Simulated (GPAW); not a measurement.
## Diamond (Fd-3m, 2 atoms a cell): one start, several treatments of the self-energy

How much does the gap of Diamond (Fd-3m, 2 atoms a cell) depend on the approximation to the self-energy?

Program: GPAW 26.7.0. Level of theory: LDA and many-body steps on it, plane waves. Results are calculated unless marked as measured.

**Experimental background.**

- Gap 5.47 eV: experimental band gap used as input; bulk crystal (quoted in “Enhanced Electron Emission Performance and Air‐Surface Stability in ScO‐Terminated Diamond for Thermionic Energy Converters”, 2024, pmc:11600692).

- Gap 5.5 eV: band gap, experimental literature value; bulk crystal (quoted in “Fermi level pinning by defects can explain the large reported carbon 1s binding energy variations in diamond”, 2019, arxiv:1902.02958).

This is a report of a sequence of runs, with most program output left out.

## (1) The starting structure

It takes space group Fd-3m (No. 227, cubic). Conventional cell: a = 3.567 Å, b = 3.567 Å, c = 3.567 Å, α = 90.00°, β = 90.00°, γ = 90.00°. Nearest to C lie 4 C at 1.54 Å.

As a file:

```cif
data_structure
_symmetry_space_group_name_H-M 'P 1'
_symmetry_Int_Tables_number 1
_cell_length_a 2.5221
_cell_length_b 2.5221
_cell_length_c 2.5221
_cell_angle_alpha 60.000
_cell_angle_beta 60.000
_cell_angle_gamma 60.000
_cell_volume 11.34
loop_
_atom_site_label
_atom_site_type_symbol
_atom_site_fract_x
_atom_site_fract_y
_atom_site_fract_z
_atom_site_occupancy
C1 C 0.00000 0.00000 0.00000 1
C2 C 0.25000 0.25000 0.25000 1
```

The cell and positions come from the Crystallography Open Database and are kept as given unless a step says otherwise.

## (2) Empty states on the mesh, 8×8×8 mesh, 69 bands

This step: GPAW 26.7.0; DFT, LDA, plane waves, PAW.

The sums over transitions need many empty states on a uniform mesh; this step solves for them.

Input file run.py:

```python
import json
import numpy as np
from gpaw.mpi import world
from gpaw import GPAW

calc = GPAW('gs.gpw').fixed_density(kpts={'size': (8, 8, 8), 'gamma': True},
    parallel={'domain': 1, 'band': 1},
    txt='nscf.txt')
calc.diagonalize_full_hamiltonian(nbands=69)
calc.write('full.gpw', mode='all')
res = {}
kpts = calc.get_ibz_k_points()
res['kpts'] = kpts
res['eigenvalues'] = [calc.get_eigenvalues(kpt=k) for k in range(len(kpts))]
res['n_electrons'] = calc.get_number_of_electrons()

if world.rank == 0:
    with open('result.json', 'w') as f:
        json.dump(res, f, default=lambda x: x.tolist())
```

Command:

```console
> mpirun -n 8 gpaw python run.py
```

It took 2.9 s on 8 MPI ranks of AMD EPYC 9R45, shared host; peak memory 1 GiB; 21 s of CPU time.

Numbers from this step:

- gap: 4.102 eV
- k of the valence top: 0, 0, 0
- k of the conduction bottom: 0.375, 0.375, 0
- least direct gap: 5.548 eV
- k points computed: 29
- lowest point of the top converged band, above the valence top: 158.9773 eV

On this mesh the gap is 4.102 eV.

## (3) G0W0, Godby-Needs plasmon pole

G0W0 replaces the xc potential by the self-energy, built once from these orbitals. Only a window of levels is corrected, while the sums run over the empty bands that the input names.

This step: G0W0 with a vertex from the rALDA kernel on LDA, plane waves, PAW.

Input file run.py:

```python
import json
import numpy as np
from gpaw.mpi import world
from gpaw.response.g0w0 import G0W0

gw = G0W0('full.gpw',
    filename='gw',
    kpts=[0, 12],
    bands=(2, 6),
    ecut=175,
    nbands=59,
    integrate_gamma='WS',
    ppa=True,
    xc='rALDA',
    fxc_mode=None,
    fxc_modes=['GWP', 'GWS', 'GWG'],
    do_GW_too=True)
gw.calculate()
res = {mode: {k: v for k, v in r.items() if k != 'sigma_eskwn'}
       for mode, r in gw.all_results.items()}

if world.rank == 0:
    with open('result.json', 'w') as f:
        json.dump(res, f, default=lambda x: x.tolist())
```

Command:

```console
> mpirun -n 8 gpaw python run.py
```

The job ended after 37 s (8 MPI ranks; peak memory 2 GiB).

This step gave:

```yaml
gap_with_the_vertex_in_the_polarisability: 5.281 eV
gap_with_the_vertex_in_the_self_energy: 5.506 eV
gap_with_the_vertex_in_both: 5.409 eV
g0w0_gap_on_the_points_computed: 5.377 eV
least_direct_g0w0_gap_on_the_computed_points: 7.281 eV
z_at_the_valence_top: 0.8298
z_at_the_conduction_bottom: 0.8411
starting_gap_on_the_mesh: 4.102 eV
k_of_the_valence_top: 0, 0, 0
k_of_the_conduction_bottom: 0.375, 0.375, 0
```

The gap on the mesh goes from 4.10 eV to 5.38 eV, a correction of +1.28 eV.

## (4) G0W0 with rALDA vertex

run.py, as its differences from that of step 3:

```diff
@@ -9,4 +9,4 @@
     bands=(2, 6),
-    ecut=175,
-    nbands=59,
+    ecut=105,
+    nbands=27,
     integrate_gamma='WS',
@@ -14,5 +14,3 @@
     xc='rALDA',
-    fxc_mode=None,
-    fxc_modes=['GWP', 'GWS', 'GWG'],
-    do_GW_too=True)
+    fxc_mode='GWG')
 gw.calculate()
```

Command:

```console
> mpirun -n 8 gpaw python run.py
```

Wall time 11 s (8 MPI ranks); peak memory 1.5 GiB.

This step gave:

| Property | Result |
| --- | --- |
| quasiparticle gap on the points computed | 5.284 eV |
| least direct quasiparticle gap on the computed points | 7.205 eV |
| Z at the valence top | 0.8363 |
| Z at the conduction bottom | 0.8493 |
| starting gap on the mesh | 4.102 eV |
| k of the valence top | 0, 0, 0 |
| k of the conduction bottom | 0.375, 0.375, 0 |

Against G0W0 in GPAW (8×8×8 mesh, 59 bands, screening to 175 eV, Godby-Needs plasmon pole), the gap moves by −0.094 eV.

## (5) The runs together

Times are wall times on 8 MPI ranks of AMD EPYC 9R45, shared host, good to a factor of about two.

| run | mesh | bands | screening cutoff (eV) | DFT gap (eV) | gap on the mesh (eV) | direct (eV) | time |
| --- | --- | --- | --- | --- | --- | --- | --- |
| G0W0, Godby-Needs plasmon pole | 8×8×8 | 59 | 175 | 4.102 | 5.377 | 7.281 | 37 s |
| G0W0 with rALDA vertex | 8×8×8 | 27 | 105 | 4.102 | 5.284 | 7.205 | 11 s |

## (6) Outcome

```
G0W0, Godby-Needs plasmon pole : 5.377 eV
G0W0 with rALDA vertex         : 5.284 eV
known limits                   : not at the basis limit
```

What this shows: G0W0 with rALDA vertex: −0.094 eV against G0W0, Godby-Needs plasmon pole, at other bands or cutoff, so not like for like. With the rALDA kernel as a vertex the gap is 5.28 eV (in the polarisability), 5.51 eV (in the self-energy) and 5.41 eV (in both), against 5.38 eV without. Against experiment, by G0W0, Godby-Needs plasmon pole: the gap of 5.38 eV lies −0.09 eV from the measured 5.47 eV (kind not stated, quoted 2024); the gap of 5.38 eV lies −0.12 eV from the measured 5.5 eV (kind not stated, quoted 2019). These are gaps on the mesh, at modest bands and cutoff. The calculation has static nuclei and no excitons; a measured gap holds zero-point and thermal motion, which mostly lowers it. Bands and cutoff are finite, so the gap is not at the basis limit. The miss can reach some tenths of an eV and take either sign; the mesh is an error of its own. These stock PAW sets were not made for GW. In the G0W0 runs levels were corrected at 2 k points alone, so a gap called «on the mesh» is the least over those, and an edge elsewhere would be missed.

[Paths, hosts, dates, memory and timing lines, banners, echoed tables and standing remarks are left out of the program output.]

[Logs are printed without paths, hosts, clocks, repeated set-up lines and the standing remarks that a program may print on its own settings, such as how far it seeks lower states.]

[Runs of the session that timed out or met a known fault of the program may be left out.]

[Hosts, paths, dates, database ids (printed as entryN), source tags and the programs' standing remarks are cut or masked in the printed files.]
